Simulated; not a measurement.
# Ga_Al (+1) in a 72-atom cell of AlN (P6_3mc)

How does the lattice of AlN (P6_3mc) respond to Ga_Al at charge +1, and which states lie at the filling edge? The model is a cell of 72 host atoms with 1 Al taken out and 1 Ga put in.

Method: plane-wave PAW DFT, r2SCAN and HSE06; relaxation and single points of a defect supercell at fixed charge in a uniform background.

## (1) The starting structure

The cell holds 72 atoms: 35 Al, 36 N and 1 Ga. Cell: a = 9.320 Å, b = 9.320 Å, c = 9.956 Å, α = 90.0°, β = 90.0°, γ = 120.0°. It derives from AlN (space group P6_3mc). Nearest the centre at fractional (0.444, 0.556, 0.500): Ga34 at 0.00 Å, N11 at 1.89 Å, N43 at 1.89 Å, N35 at 1.89 Å, N40 at 1.90 Å, Al9 at 3.07 Å, Al13 at 3.07 Å, Al41 at 3.07 Å. The cell carries charge +1.

Coordinates:

```xyz
72
Lattice="9.3196 0.0000 0.0000 -4.6598 8.0710 0.0000 0.0000 0.0000 9.9565" Properties=species:S:1:pos:R:3 pbc="T T T"
Al    1.5533    0.8968    2.4852
Al    0.0000    1.7936    4.9743
N     1.5533    0.8968    4.3848
N     0.0000    1.7936    1.8957
Al    1.5533    0.8968    7.4634
Al    0.0000    1.7936    9.9525
N     1.5533    0.8968    9.3631
N     0.0000    1.7936    6.8739
Al    0.0000    3.5871    2.4852
Al   -1.5533    4.4839    4.9743
N     0.0000    3.5871    4.3848
N    -1.5533    4.4839    1.8957
Al    0.0000    3.5871    7.4634
Al   -1.5533    4.4839    9.9525
N     0.0000    3.5871    9.3631
N    -1.5533    4.4839    6.8739
Al   -1.5533    6.2774    2.4852
Al   -3.1065    7.1742    4.9743
N    -1.5533    6.2774    4.3848
N    -3.1065    7.1742    1.8957
Al   -1.5533    6.2774    7.4634
Al   -3.1065    7.1742    9.9525
N    -1.5533    6.2774    9.3631
N    -3.1065    7.1742    6.8739
Al    4.6598    0.8968    2.4852
Al    3.1065    1.7936    4.9743
N     4.6598    0.8968    4.3848
N     3.1065    1.7936    1.8957
Al    4.6598    0.8968    7.4634
Al    3.1065    1.7936    9.9525
N     4.6598    0.8968    9.3631
N     3.1065    1.7936    6.8739
Al    3.1065    3.5871    2.4852
Ga    1.5533    4.4839    4.9743
N     3.1065    3.5871    4.3848
N     1.5533    4.4839    1.8957
Al    3.1065    3.5871    7.4634
Al    1.5533    4.4839    9.9525
N     3.1065    3.5871    9.3631
N     1.5533    4.4839    6.8739
Al    1.5533    6.2774    2.4852
Al    0.0000    7.1742    4.9743
N     1.5533    6.2774    4.3848
N     0.0000    7.1742    1.8957
Al    1.5533    6.2774    7.4634
Al    0.0000    7.1742    9.9525
N     1.5533    6.2774    9.3631
N     0.0000    7.1742    6.8739
Al    7.7663    0.8968    2.4852
Al    6.2130    1.7936    4.9743
N     7.7663    0.8968    4.3848
N     6.2130    1.7936    1.8957
Al    7.7663    0.8968    7.4634
Al    6.2130    1.7936    9.9525
N     7.7663    0.8968    9.3631
N     6.2130    1.7936    6.8739
Al    6.2130    3.5871    2.4852
Al    4.6598    4.4839    4.9743
N     6.2130    3.5871    4.3848
N     4.6598    4.4839    1.8957
Al    6.2130    3.5871    7.4634
Al    4.6598    4.4839    9.9525
N     6.2130    3.5871    9.3631
N     4.6598    4.4839    6.8739
Al    4.6598    6.2774    2.4852
Al    3.1065    7.1742    4.9743
N     4.6598    6.2774    4.3848
N     3.1065    7.1742    1.8957
Al    4.6598    6.2774    7.4634
Al    3.1065    7.1742    9.9525
N     4.6598    6.2774    9.3631
N     3.1065    7.1742    6.8739
```

Screening for the image-charge correction: ε∞ = (4.49, 4.49, 4.72), ε0 = (8.15, 8.15, 9.65), computed on the host (DFPT, PBEsol, on the r2SCAN cell), and a cell off the functional's own equilibrium shifts the ionic part.

The cell's shortest repeat is 9.3 Å.

The total moment is held at 1 μB.

## (2) Relaxation, r2SCAN

Each atom starts 0.05 Å or so off its site in a random direction: a symmetric start keeps its symmetry, and would miss off-centre moves and Jahn–Teller distortions. Forces are taken at one point at (¼, ¼, ¼). The cell holds 1 electron fewer than the neutral one, with a uniform background that keeps it neutral on the whole. The electron count is odd, so at least one spin is unpaired; this run locks the moment at 1 μB.

qp1_M1.relax/input.yaml reads:

```yaml
crystal:
  lattice:
    - [3.10652185, 3.0e-08, 0.0]
    - [-1.55326095, 2.69032682, 0.0]
    - [0.0, 0.0, 4.97823886]
  atoms:
    - { symbol: Al, position: [0.666667, 0.333333, 0.499203] }
    - { symbol: Al, position: [0.333333, 0.666667, 0.999203] }
    - { symbol: "N", position: [0.666667, 0.333333, 0.880797] }
    - { symbol: "N", position: [0.333333, 0.666667, 0.380797] }
  supercell: [3, 3, 2]
  defects: [{ substitution: { at: 33, symbol: Ga } }]
total_charge: 1
basis:
  ecutwfc: 500
  xc_grid: 2
hamiltonian:
  xc: r2scan
  pseudopotentials: { kind: paw, paw: { folder: soft_1 } }
kpoints:
  mp_grid: { grid: [1, 1, 1], shift: [0.25, 0.25, 0.25] }
magnetization:
  spin_polarized: true
  initial_magnetization: 1
  spin_locking: { lock_magnetization: hard }
scf:
  occupations: { method: fixed }
  max_iter: 60
output:
  forces: true
  charged_corrections:
    epsilon: [4.49, 4.49, 4.72]
    static_epsilon: [8.15, 8.15, 9.65]
    defect_position: [0.444444, 0.555556, 0.499602]
relax:
  f_tol: 0.02
  max_steps: 60
  random_displacement: { amplitude: 0.05, seed: 367 }
checkpoint:
  write: "../qp1_M1.relax.run"
  compress: false
  write_wavefunctions: true
  write_every: 100000
```

Command:

```sh
> dft run input.yaml --threads 8 --pin off --max-ram 18841MiB --backend cpu --events-out ev --progress --plain --runs-dir out
```

Numbers of over 12 decimals in the logs are rounded to 6 here.

Log:

```text
[... repeated set-up lines and file paths are left out, and long positions are rounded to six places ...]
Warning: This run holds its total moment fixed (magnetization.spin_locking.lock_magnetization: hard) and mixes its density by anderson or broyden (scf.mixing.algorithm, typed or taken by auto). [...]
Engine: dft, aarch64-unknown-linux-gnu
Pseudopotentials: kind: paw
Pseudopotential: Al, paw, valence charge 3, recommended cutoff 500 eV (meta_gga), soft_1/Al.paw
Pseudopotential: N, paw, valence charge 5, recommended cutoff 500 eV (meta_gga), soft_1/N.paw
Pseudopotential: Ga, paw, valence charge 13, recommended cutoff 500 eV (meta_gga), soft_1/Ga.paw
Functional definition: r2SCAN
  parameter k0 = 0.174
  parameter k1 = 0.065
  parameter a1 = 4.9479
  exchange = r2scan_x(k0 = k0, k1 = k1, a1 = a1)
  correlation = r2scan_c
Crystal: 72 atoms, lattice volume = 748.907 Å³
Basis set: ecut = 500 eV, 18913 PW (Γ), exchange–correlation on 144×144×150 points (8 copies of the dense FFT grid, shifted against one another)
Bands: 221, of which v1, the nominal top of the filled ones, is band 149 counted from 1 (148 counted from 0)
Symmetry: 1 space group operations
k-points: 1
Non-local potential: Al, projectors of the file, l = 0: 2, l = 1: 2, l = 2: 1
Non-local potential: N, projectors of the file, l = 0: 2, l = 1: 2, l = 2: 1
Non-local potential: Ga, projectors of the file, l = 0: 2, l = 1: 2, l = 2: 3, l = 3: 1
PAW form: soft (Blöchl's): semilocal exchange-correlation on the pseudo side does not see the compensation charge
PAW frozen core: Al, regenerated for the run's functional (the file was generated under x = pbe(κ = 0.804, μ = 0.219515), c = pbe(β = 0.066725))
PAW frozen core: N, regenerated for the run's functional (the file was generated under x = pbe(κ = 0.804, μ = 0.219515), c = pbe(β = 0.066725))
PAW frozen core: Ga, regenerated for the run's functional (the file was generated under x = pbe(κ = 0.804, μ = 0.219515), c = pbe(β = 0.066725))
PAW one-centre angular grid: Al, 302 points (default); XC on 160 Gauss nodes
PAW one-centre angular grid: N, 302 points (default); XC on 160 Gauss nodes
PAW one-centre angular grid: Ga, 590 points (default); XC on 160 Gauss nodes
Initial density: superposition of atomic densities (chi_scale 0.1, normalization cell, long waves kept (reshape's long-wave potential 0.23 eV rms))
Starting moments: Σ|m| = 1 μB on 72 of 72 sites
Initial wavefunctions: pseudopotential atomic-orbital guess
Functional: x = r2scan, c = r2scan; τ floored in thin density (d = 2e-4 eV/Å³)
SCF iter   1: F=—  HF=-36718.130223 eV  |F-HF|=—  |Δ(HF+E_count)|=         —  Δρ=6.97e-2 (↑6.97e-2 ↓6.88e-2)  dr2=1.73e2  dr2_τ=4.86e0  dr2_m=9.13e-2  M=1.000 μB ∫|m|=1.004 μB  β_m=1.20  ethr=3.10e-3  ⟨swp⟩=6.0  Hψ=1506  notcnv=0  defer=132
preconditioner: auto → Resta (q_TF=auto, 2.339 Å⁻¹)  ε∞=3.3  [insulator: Δε(μ)=0.109 eV  Ē_g=15.589 eV  n_scr=162 (ndim 8)  ℏωp=23.4 eV  f_vac=0.000  ε∞_Penn≈3.3]
spin=Collinear: Resta preconditioning applied to the charge; magnetization (m = ρ↑ − ρ↓) channel mixes plain (no charge-response kernel on spin).
SCF iter   2: F=—  HF=-36682.961012 eV  |F-HF|=—  |Δ(HF+E_count)|=    3.52e1  Δρ=3.60e-2 (↑3.60e-2 ↓3.58e-2)  dr2=4.68e1  dr2_τ=3.84e-1  dr2_m=6.98e-3  M=1.000 μB ∫|m|=1.144 μB  β_m=1.20  ethr=3.10e-3  ⟨swp⟩=3.0  Hψ=772  notcnv=0  defer=140  κ⁻¹=1.0e0(r=1)
SCF iter   3: F=—  HF=-36678.208741 eV  |F-HF|=—  |Δ(HF+E_count)|=    4.75e0  Δρ=1.83e-2 (↑1.77e-2 ↓1.83e-2)  dr2=6.21e0  dr2_τ=6.36e-2  dr2_m=3.14e-2  M=1.000 μB ∫|m|=1.266 μB  β_m=1.20  ethr=3.10e-3  ⟨swp⟩=3.0  Hψ=855  notcnv=0  defer=136  κ⁻¹=6.2e-2(r=2)
SCF iter   4: F=—  HF=-36678.674302 eV  |F-HF|=—  |Δ(HF+E_count)|=   4.66e-1  Δρ=1.22e-2 (↑1.22e-2 ↓1.20e-2)  dr2=2.26e0  dr2_τ=3.31e-2  dr2_m=3.30e-3  M=1.000 μB ∫|m|=1.208 μB  β_m=1.20  ethr=2.09e-3  ⟨swp⟩=2.5  Hψ=505  notcnv=0  defer=139  κ⁻¹=9.7e-3(r=3)
SCF iter   5: F=—  HF=-36678.851613 eV  |F-HF|=—  |Δ(HF+E_count)|=   1.77e-1  Δρ=5.08e-3 (↑3.21e-3 ↓5.08e-3)  dr2=4.73e-1  dr2_τ=5.28e-3  dr2_m=1.88e-2  M=1.000 μB ∫|m|=1.195 μB  β_m=1.20  ethr=7.62e-4  ⟨swp⟩=2.0  Hψ=313  notcnv=0  defer=138  κ⁻¹=7.7e-4(r=4)
SCF iter   6: F=—  HF=-36678.832670 eV  |F-HF|=—  |Δ(HF+E_count)|=   1.89e-2  Δρ=2.54e-3 (↑2.40e-3 ↓2.54e-3)  dr2=8.68e-2  dr2_τ=3.12e-3  dr2_m=6.40e-3  M=1.000 μB ∫|m|=1.178 μB  β_m=1.20  ethr=1.59e-4  ⟨swp⟩=3.0  Hψ=560  notcnv=0  defer=141  κ⁻¹=6.9e-4(r=5)
SCF iter   7: F=—  HF=-36678.862125 eV  |F-HF|=—  |Δ(HF+E_count)|=   2.95e-2  Δρ=9.16e-4 (↑8.54e-4 ↓9.16e-4)  dr2=1.24e-2  dr2_τ=2.14e-4  dr2_m=3.08e-4  M=1.000 μB ∫|m|=1.173 μB  β_m=1.20  ethr=2.92e-5  ⟨swp⟩=2.0  Hψ=568  notcnv=0  defer=141  κ⁻¹=6.0e-5(r=6)
SCF iter   8: F=—  HF=-36678.863418 eV  |F-HF|=—  |Δ(HF+E_count)|=   1.29e-3  Δρ=5.17e-4 (↑4.96e-4 ↓5.17e-4)  dr2=3.91e-3  dr2_τ=5.10e-5  dr2_m=7.34e-5  M=1.000 μB ∫|m|=1.179 μB  β_m=1.20  ethr=4.18e-6  ⟨swp⟩=2.0  Hψ=389  notcnv=0  defer=138  κ⁻¹=1.9e-5(r=7)
SCF iter   9: F=—  HF=-36678.863464 eV  |F-HF|=—  |Δ(HF+E_count)|=   4.63e-5  Δρ=1.56e-4 (↑1.44e-4 ↓1.56e-4)  dr2=4.37e-4  dr2_τ=7.11e-6  dr2_m=1.32e-5  M=1.000 μB ∫|m|=1.179 μB  β_m=1.20  ethr=1.32e-6  ⟨swp⟩=3.0  Hψ=742  notcnv=0  defer=141  κ⁻¹=5.1e-6(r=8)
SCF iter  10: F=—  HF=-36678.863551 eV  |F-HF|=—  |Δ(HF+E_count)|=   8.65e-5  Δρ=6.69e-5 (↑5.30e-5 ↓6.69e-5)  dr2=1.00e-4  dr2_τ=1.40e-6  dr2_m=3.91e-6  M=1.000 μB ∫|m|=1.177 μB  β_m=1.20  ethr=1.47e-7  ⟨swp⟩=3.0  Hψ=651  notcnv=0  defer=141  κ⁻¹=2.8e-6(r=8)
SCF iter  11: F=—  HF=-36678.863562 eV  |F-HF|=—  |Δ(HF+E_count)|=   1.13e-5  Δρ=3.64e-5 (↑3.50e-5 ↓3.64e-5)  dr2=2.83e-5  dr2_τ=3.17e-7  dr2_m=1.55e-7  M=1.000 μB ∫|m|=1.177 μB  β_m=1.20  ethr=3.37e-8  ⟨swp⟩=2.5  Hψ=569  notcnv=0  defer=141  κ⁻¹=4.2e-6(r=8)
SCF iter  12: F=—  HF=-36678.863570 eV  |F-HF|=—  |Δ(HF+E_count)|=   8.32e-6  Δρ=2.03e-5 (↑1.84e-5 ↓2.03e-5)  dr2=6.26e-6  dr2_τ=9.10e-8  dr2_m=2.03e-7  M=1.000 μB ∫|m|=1.177 μB  β_m=1.20  ethr=3.37e-9  ⟨swp⟩=3.0  Hψ=1044  notcnv=0  κ⁻¹=1.6e-6(r=8)
SCF iter  13: F=-36678.863573 eV  HF=-36678.863573 eV  |F-HF|=5.60e-8  |Δ(HF+E_count)|=   2.41e-6  Δρ=1.10e-5 (↑1.10e-5 ↓1.07e-5)  dr2=1.88e-6  dr2_τ=1.71e-8  dr2_m=8.40e-9  M=1.000 μB ∫|m|=1.177 μB  ethr=2.11e-9  ⟨swp⟩=3.0  Hψ=819  notcnv=0
SCF 1 converged in 13 iterations: F = -36678.863573 eV  dr2 = 1.88e-6
  greatest PAW one-centre occupation: 0.995 electrons in one spin orbital (limit 2), on the Ga atom at site 33 (counted from 0), in its partial waves of l = 2
relax step   1: F+E_penalty+E_count = -36678.86357268 eV  Δ(F+E_penalty+E_count) = +0.000e0 eV  max|allowed force component| = 2.051e0 eV/Å  Δτ_max = 0.0000 Å  (13 SCF iters, dr2 threshold 1.00e-5 eV, accepted)
[... the SCF cycles and remarks between the steps are left out from here to the last step ...]
relax step   2: F+E_penalty+E_count = -36680.43903434 eV  Δ(F+E_penalty+E_count) = -1.575e0 eV  max|allowed force component| = 1.010e0 eV/Å  Δτ_max = 0.0530 Å  (9 SCF iters, dr2 threshold 1.00e-4 eV, accepted)
relax step   3: F+E_penalty+E_count = -36681.18798731 eV  Δ(F+E_penalty+E_count) = -7.490e-1 eV  max|allowed force component| = 9.123e-2 eV/Å  Δτ_max = 0.0441 Å  (9 SCF iters, dr2 threshold 6.38e-5 eV, accepted)
relax step   4: F+E_penalty+E_count = -36681.19111481 eV  Δ(F+E_penalty+E_count) = -3.127e-3 eV  max|allowed force component| = 1.724e-2 eV/Å  Δτ_max = 0.0060 Å  (9 SCF iters, dr2 threshold 5.20e-7 eV, accepted)
iter 1 solved again at ethr=5.97e-12 eV; its pass at ethr=3.10e-3 eV (dr2=1.77e-8 eV) is discarded
SCF iter   1: F=—  HF=-36681.191115 eV  |F-HF|=—  |Δ(HF+E_count)|=         —  Δρ=1.04e-6 (↑9.65e-7 ↓1.04e-6)  dr2=1.77e-8  dr2_τ=2.25e-10  dr2_m=4.24e-10  M=1.000 μB ∫|m|=1.177 μB  β_m=1.20  ethr=5.97e-12  ⟨swp⟩=1.0  Hψ=1018  notcnv=0  defer=135
SCF iter   2: F=-36681.191115 eV  HF=-36681.191115 eV  |F-HF|=9.24e-9  |Δ(HF+E_count)|=   8.32e-9  Δρ=7.13e-7 (↑7.07e-7 ↓7.13e-7)  dr2=8.98e-9  dr2_τ=1.04e-10  dr2_m=3.19e-11  M=1.000 μB ∫|m|=1.177 μB  ethr=5.97e-12  ⟨swp⟩=1.0  Hψ=912  notcnv=0
SCF 5 converged in 2 iterations: F = -36681.191115 eV  dr2 = 8.98e-9
relax step   5: F+E_penalty+E_count = -36681.19111481 eV  Δ(F+E_penalty+E_count) = -3.180e-9 eV  max|allowed force component| = 1.724e-2 eV/Å  Δτ_max = 0.0000 Å  (2 SCF iters, accepted)
NSCF: frozen V_eff on 1 k-points
the band table was solved once a step of the walk had ended and its energy, with any forces and stress, was formed, with the checks that follow a solve (2409 applications of the Hamiltonian). They found nothing against the state; [...]
iter 1 solved again at ethr=3.03e-12 eV; its pass at ethr=3.10e-3 eV (dr2=9.00e-9 eV) is discarded
SCF iter   1: F=—  HF=-36681.191115 eV  |F-HF|=—  |Δ(HF+E_count)|=         —  Δρ=7.12e-7 (↑7.07e-7 ↓7.12e-7)  dr2=8.97e-9  dr2_τ=1.03e-10  dr2_m=3.16e-11  M=1.000 μB ∫|m|=1.177 μB  β_m=1.20  ethr=3.03e-12  ⟨swp⟩=1.0  Hψ=1234  notcnv=0
SCF iter   2: F=-36681.191115 eV  HF=-36681.191115 eV  |F-HF|=5.70e-9  |Δ(HF+E_count)|=   4.80e-9  Δρ=5.26e-7 (↑5.26e-7 ↓5.24e-7)  dr2=4.96e-9  dr2_τ=5.51e-11  dr2_m=4.24e-12  M=1.000 μB ∫|m|=1.177 μB  ethr=3.02e-12  ⟨swp⟩=2.0  Hψ=747  notcnv=0
SCF 6 converged in 2 iterations: F = -36681.191115 eV  dr2 = 4.96e-9
NSCF: frozen V_eff on 1 k-points
the band table was solved once a step of the walk had ended and its energy, with any forces and stress, was formed, with the checks that follow a solve (1591 applications of the Hamiltonian). They found nothing against the state; [...]
SCF converged after 2 iterations
Stability not checked: this state was not tested for a lower state beside it, because the mixer in use, unlike msr1, does not test its closes by its own steps (another_mixer; see scf.mixing.algorithm and scf.lower_state_search)
Magnetization: 1.0000 μB (149.0000 up, 148.0000 down)
Absolute magnetization: 1.1802 μB (∫|ρ↑−ρ↓|, with the PAW one-centre terms)
Spin contamination: 0.0010 ħ² per cell (⟨S²⟩ above its minimum at these occupations)
Per-site moments (μB) at R_I (Å): [(0.000181063, 0.777116), (0.000156157, 0.776155), (0.018069, 0.776789), [... 69 left out ...]
Free energy (F): -36681.191115 eV
Harris-Foulkes:  -36681.191115 eV  (|F-HF|=5.70e-9)
Internal energy: -36681.191115 eV  (E = F + TS)
E sigma→0 (E₀):  -36681.191115 eV
Fermi energy:    6.704239 (↑ 6.704239, ↓ 6.681708) eV
--- Per-component energies (eV) ---
  E_band       = 360.772522
  E_kinetic    = 5746.687031
  E_local      = -9653.712892  (includes V_loc(G=0)·N_el)
  E_nonlocal   = 1472.972867
  E_hartree    = 4066.229907
  E_xc         = -3476.767447
  E_vxc        = -4253.024258  (∫ρ·V_xc dr)
  E_paw        = -23314.474543  (= ΣΔE_a)
  E_vpaw       = -1311.883625  (= ΣTr[D̂ρ^β])
  E_aug_tail   = 0.000486  (compensation charges beyond the density's cutoff)
  E_vtau       = 227.272811  (kinetic-family band-sum trace: ∫τ·v_τ [+ j·A + Jᵃ·Aᵃ] dr)
  E_ewald      = -11518.305342
  E_core_change = -3.821182  (= ΣΔE_core)
  E_smearing   = -0.000000  (= −TS)
  E_closure    = 0.000000  (closes the sum)
  E_deformation_potential = 17.312076  (in the stress; not in F)
  Σ components = -36681.191115   (vs F -36681.191115, Δ=0.00e0)
--- Forces (eV/Å), atoms counted from 1 ---
  atom   1  Al     0.00331866     0.00139391    -0.01389776
  atom   2  Al     0.00697452     0.00881408    -0.00113824
  [... 6 atoms left out ...]
  atom   9  Al    -0.00219636    -0.00322696    -0.00141121
  [... 1 atom left out ...]
  atom  11  N     -0.00001559     0.00297325    -0.00246004
  [... 1 atom left out ...]
  atom  13  Al     0.00531272     0.00660060     0.01038602
  [... 20 atoms left out ...]
  atom  34  Ga    -0.00040745     0.00055730     0.01074368
  atom  35  N     -0.00051373    -0.00825674    -0.00266865
  [... 1 atom left out ...]
  atom  37  Al    -0.00162322     0.00279368     0.00785111
  [... 2 atoms left out ...]
  atom  40  N     -0.00164348    -0.00416045    -0.00445390
  atom  41  Al    -0.01053960    -0.01360593    -0.00935059
  [... 1 atom left out ...]
  atom  43  N      0.00298634     0.00993449     0.00743298
  [... 1 atom left out ...]
  atom  45  Al    -0.00899227    -0.00122715    -0.00015342
  [... 27 atoms left out ...]
  max |Σ_I F_I| component: 8.43e-3 eV/Å
--- Charged-cell corrections in eV (Makov–Payne, q = +1.000 e, ε = [8.150, 8.150, 9.650]) ---
  F (periodic)     = -36681.191115  (uncorrected; the corrections below are reported, never added to it)
  E_corr1          = +0.262777  (monopole, q²α_M/2ε̄L, of the cell on which ε is isotropic)
  F Makov-Payne    = -36680.928337  (F + E_corr1; no measured alignment; for a localised charge, not one spread in a band: unchecked)
  no potential alignment in this run, which stands beside a crystal: run the host's input off dft write-host-input, and read the two finished runs by dft place-levels (neither reads a slab, a wire or a sheet, whose cell leaves a vacuum)
--- Band table (eV) ---
  k-point 0 ↑: bands = ["-8.7278", "-8.4227", "-8.3882", "-8.2971", [... 213 left out ...] "17.8357", "17.8489", "17.8834", "17.9062"]
  k-point 0 ↓: bands = ["-8.6892", "-8.3812", "-8.3525", "-8.2559", [... 213 left out ...] "17.8485", "17.8613", "17.8976", "17.9234"]
--- Relaxed structure (5 steps of the walk, 5 accepted, 0 SCFs on fresh bases) ---
  F+E_penalty+E_count = -36681.19111481 eV   max|allowed force component| = 1.724e-2 eV/Å
  atoms:
    - { symbol: Al, position: [0.221604, 0.110562, 0.249254] }
    - { symbol: Al, position: [0.109686, 0.220522, 0.499352] }
    [... 6 atoms left out ...]
    - { symbol: Al, position: [0.220968, 0.443508, 0.247992] }
    [... 1 atom left out ...]
    - { symbol: N, position: [0.216555, 0.441591, 0.438949] }
    [... 1 atom left out ...]
    - { symbol: Al, position: [0.220020, 0.443092, 0.750053] }
    [... 20 atoms left out ...]
    - { symbol: Ga, position: [0.443751, 0.555279, 0.499237] }
    - { symbol: N, position: [0.557645, 0.442021, 0.439026] }
    [... 1 atom left out ...]
    - { symbol: Al, position: [0.555867, 0.443280, 0.750212] }
    [... 2 atoms left out ...]
    - { symbol: N, position: [0.444461, 0.555326, 0.696372] }
    - { symbol: Al, position: [0.555493, 0.777941, 0.247895] }
    [... 1 atom left out ...]
    - { symbol: N, position: [0.557930, 0.783046, 0.438957] }
    [... 1 atom left out ...]
    - { symbol: Al, position: [0.556138, 0.779066, 0.750465] }
    [... 27 atoms left out ...]
```

Elapsed: 89 s, on 8 threads of Arm Neoverse V2, shared host; peak memory 2.8 GiB.

Relaxation path:

| step | energy less that of the first step (eV) | largest force component (eV/Å) |
| --- | --- | --- |
| 1 | 0.0000 | 2.0512 |
| 2 | -1.5755 | 1.0101 |
| 3 | -2.3244 | 0.0912 |
| 4 | -2.3275 | 0.0172 |
| 5 | -2.3275 | 0.0172 |

The atoms that moved most (Å, from the sites as typed, ahead of the random displacement, the mean shift of all atoms taken out):

| atom | dx | dy | dz | length |
| --- | --- | --- | --- | --- |
| N40 | 0.003 | 0.001 | 0.062 | 0.062 |
| N43 | 0.000 | 0.045 | -0.012 | 0.047 |
| N11 | -0.037 | -0.021 | -0.012 | 0.044 |
| N35 | 0.033 | -0.017 | -0.012 | 0.039 |
| Al45 | 0.002 | 0.013 | 0.011 | 0.017 |
| Al13 | -0.012 | -0.009 | 0.007 | 0.016 |
| Al33 | 0.001 | -0.004 | -0.015 | 0.016 |
| Al9 | -0.005 | -0.005 | -0.014 | 0.016 |

The largest force component ends at 0.0172 eV/Å, within the tolerance of 0.02 eV/Å. The energy fell by 2.33 eV, counted from the randomly displaced start.

Neighbours of Ga34 at the end:

| atom | distance (Å) |
| --- | --- |
| N35 | 1.929 |
| N11 | 1.929 |
| N43 | 1.934 |
| N40 | 1.963 |
| N36 | 3.074 |
| Al9 | 3.081 |
| Al41 | 3.081 |
| Al13 | 3.082 |
| Al33 | 3.082 |
| Al37 | 3.085 |
| Al45 | 3.085 |
| Al10 | 3.113 |
| Al42 | 3.115 |
| Al2 | 3.117 |
| Al58 | 3.118 |
| Al26 | 3.119 |

[end of part 1 of 3]

[Logs are printed without paths, hosts, clocks, repeated set-up lines and the standing remarks that a program may print on its own settings, such as how far it seeks lower states.]

[Hosts, paths, dates, database ids (printed as entryN), source tags and the programs' standing remarks are cut or masked in the printed files.]

[A defect's name tells the site on which it was built; relaxed atoms can leave that site.]

[For some hosts the program warned that the k-mesh of the response run may be too coarse for force constants and the static dielectric constant; such warnings are not shown here.]
